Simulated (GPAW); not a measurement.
## BeTe: second-harmonic generation and kin

How strongly does BeTe double the frequency of light? The cell comes from an older database entry, whose edges can differ from later determinations, mostly by under a per cent.

Method: DFT, RPBE, plane-wave PAW (GPAW data sets), scalar-relativistic, independent-particle second-harmonic generation, in GPAW 26.7.0.

This is a report of a sequence of runs, with most program output left out.

The database entry behind the starting cell differs from later determinations by our own check (an axis about 1.5 % short against later determinations), so it need not match the best structure at ambient conditions.

## 1. Set-up

It takes space group F-43m (No. 216, cubic). The conventional cell has a = 5.540 Å, b = 5.540 Å, c = 5.540 Å, α = 90.00°, β = 90.00°, γ = 90.00°. Nearest to Te lie 4 Be at 2.40 Å. Nearest to Be lie 4 Te at 2.40 Å. Farther neighbours and most contacts between anions are not listed.

Structure file:

```cif
data_structure
_symmetry_space_group_name_H-M 'P 1'
_symmetry_Int_Tables_number 1
_cell_length_a 3.9174
_cell_length_b 3.9174
_cell_length_c 3.9174
_cell_angle_alpha 60.000
_cell_angle_beta 60.000
_cell_angle_gamma 60.000
_cell_volume 42.51
loop_
_atom_site_label
_atom_site_type_symbol
_atom_site_fract_x
_atom_site_fract_y
_atom_site_fract_z
_atom_site_occupancy
Te1 Te 0.75000 0.75000 0.75000 1
Be2 Be 0.00000 0.00000 0.00000 1
```

## 2. Ground state

First the ground state: is it a metal or has it a gap?

This step: DFT, RPBE, plane-wave PAW (GPAW data sets), scalar-relativistic, ground state (GPAW 26.7.0).

File gs.py:

```python
from ase import Atoms
from ase.dft.bandgap import bandgap
from gpaw import GPAW, PW, FermiDirac

atoms = Atoms(['Te', 'Be'],
              cell=[[0.000000000000, 2.770000000000, 2.770000000000],
                    [2.770000000000, 0.000000000000, 2.770000000000],
                    [2.770000000000, 2.770000000000, 0.000000000000]],
              scaled_positions=[[0.750000000000, 0.750000000000, 0.750000000000],
                                [0.000000000000, 0.000000000000, 0.000000000000]],
              pbc=[True, True, True])
atoms.calc = GPAW(mode=PW(400), xc='RPBE', kpts={'size': (7, 7, 7), 'gamma': True},
                  occupations=FermiDirac(0.05), maxiter=150, txt='gs.txt')
print('energy (eV)', atoms.get_potential_energy())
print('Fermi level (eV)', atoms.calc.get_fermi_level())
print('valence electrons', atoms.calc.get_number_of_electrons())
print('gap (eV)', bandgap(atoms.calc, output=None)[0])
print('direct gap (eV)', bandgap(atoms.calc, direct=True, output=None)[0])
atoms.calc.write('gs.gpw')
```

Command:

```console
$ OMP_NUM_THREADS=1 python gs.py
```

It took 2.8 s on 1 thread of Arm Neoverse V2, shared host; peak memory 0.12 GiB.

This step gave:

| Quantity | Value |
| --- | --- |
| energy | -6.940 eV |
| Fermi energy | 6.609 eV |
| gap on the k-mesh | 1.995 eV |
| direct gap on the mesh | 3.606 eV |
| electrons | 8 |

There is a gap, 2.00 eV on this mesh (points off the mesh can give less).

## 3. Momentum matrix elements

Second-order sums need momentum matrix elements between all pairs of bands on a mesh that isn't folded by the point group.

This step: DFT, RPBE, plane-wave PAW (GPAW data sets), scalar-relativistic, bands at fixed density, momentum matrix elements (GPAW 26.7.0).

File nlo.py:

```python
from ase.dft.bandgap import bandgap
from gpaw import GPAW, FermiDirac
from gpaw.nlopt.matrixel import make_nlodata

calc = GPAW('gs.gpw').fixed_density(kpts={'size': (10, 10, 10), 'gamma': False}, nbands=20, convergence={'bands': 14},
                                    occupations=FermiDirac(0.001), symmetry={'point_group': False, 'time_reversal': True}, txt='nlo.txt')
print('gap (eV)', bandgap(calc, output=None)[0])
print('direct gap (eV)', bandgap(calc, direct=True, output=None)[0])
print('top band over the Fermi level (eV)', min(calc.get_eigenvalues(kpt=k)[13] for k in range(len(calc.get_ibz_k_points()))) - calc.get_fermi_level())
calc.write('nlo.gpw', mode='all')
make_nlodata('nlo.gpw', ni=0, nf=14).write('mml.npz')
```

Command:

```console
$ OMP_NUM_THREADS=1 python nlo.py
```

It took 75 s on 1 thread; peak memory 0.36 GiB.

Numbers from this step:

| Item | Value |
| --- | --- |
| direct gap on the mesh | 3.719 eV |

## 4. Second-harmonic generation

The second-order response, which needs sums over three bands.

This step: DFT, RPBE, plane-wave PAW (GPAW data sets), scalar-relativistic, independent-particle second-harmonic generation (GPAW 26.7.0).

File shg.py:

```python
import numpy as np
from gpaw.mpi import world
from gpaw.nlopt.basic import NLOData
from gpaw.nlopt.shg import get_shg

nlodata = NLOData.load('mml.npz', comm=world)
w = np.linspace(0.05, 6, 121)
for pol in ['xyz']:
    x = get_shg(nlodata, freqs=w, eta=0.05, pol=pol, eshift=1.0, gauge='lg', out_name=f'shg_{pol}.npy')
    np.savetxt(f'shg_{pol}.txt', np.c_[w, x[1].real * 1e12, x[1].imag * 1e12], fmt='%.5g', header='eV, Re and Im chi(2) in pm/V')
```

Command:

```console
$ OMP_NUM_THREADS=1 python shg.py
```

Elapsed: 6.1 s, on 1 thread; peak memory 0.1 GiB.

This step gave:

* largest chi(2) component at low energy: 7.859 pm/V
* largest chi(2) at a resonance: 258.3 pm/V

Table of |χ(2)(−2ω;ω,ω)|, xyz by pump photon energy:

```csv
pump photon energy (eV),"|χ(2)(−2ω;ω,ω)|, xyz (pm/V)"
0.2,7.91
0.4,8.06
0.6,8.34
0.8,8.75
1.0,9.32
1.2,10.1
1.4,11.2
1.6,12.7
1.8,14.8
2.0,18.2
2.2,24.7
2.4,16.3
2.6,60.5
2.8,59.7
3.0,118
3.2,66.3
3.4,94.1
3.6,127
3.8,91.7
4.0,68.8
4.2,44.7
4.4,58.3
4.6,68.3
4.8,105
5.0,113
5.2,36.0
5.4,112
5.6,25.6
5.8,65.9
6.0,19.5
```

## 5. Summary of results

| Property | Result |
| --- | --- |
| largest chi(2) component at low energy (second-harmonic generation, xyz, scissors 1 eV) | 7.86 pm/V |

In words: The largest component at low energy is 7.86 pm/V with a scissors shift of 1 eV; the highest resonance of the components run reaches 258 pm/V on the program's fine grid, a height that hangs on mesh and broadening. Heights and fine structure depend on the k-mesh and the broadening typed. These are independent-particle sums without local fields or excitons; the scissors shift is typed, and χ(2) falls as the gap grows. Spin-orbit coupling is left out although heavy atoms are present. Besides steps told in other documents, this task had 1 run with a known fault of program or setting; those not told in a step above aren't shown.

[Machine, clock and banner lines and Python warnings are left out of the logs.]

[Logs are printed without paths, hosts, clocks, repeated set-up lines and the standing remarks that a program may print on its own settings, such as how far it seeks lower states.]

[Hosts, paths, dates, database ids (printed as entryN), source tags and the programs' standing remarks are cut or masked in the printed files.]
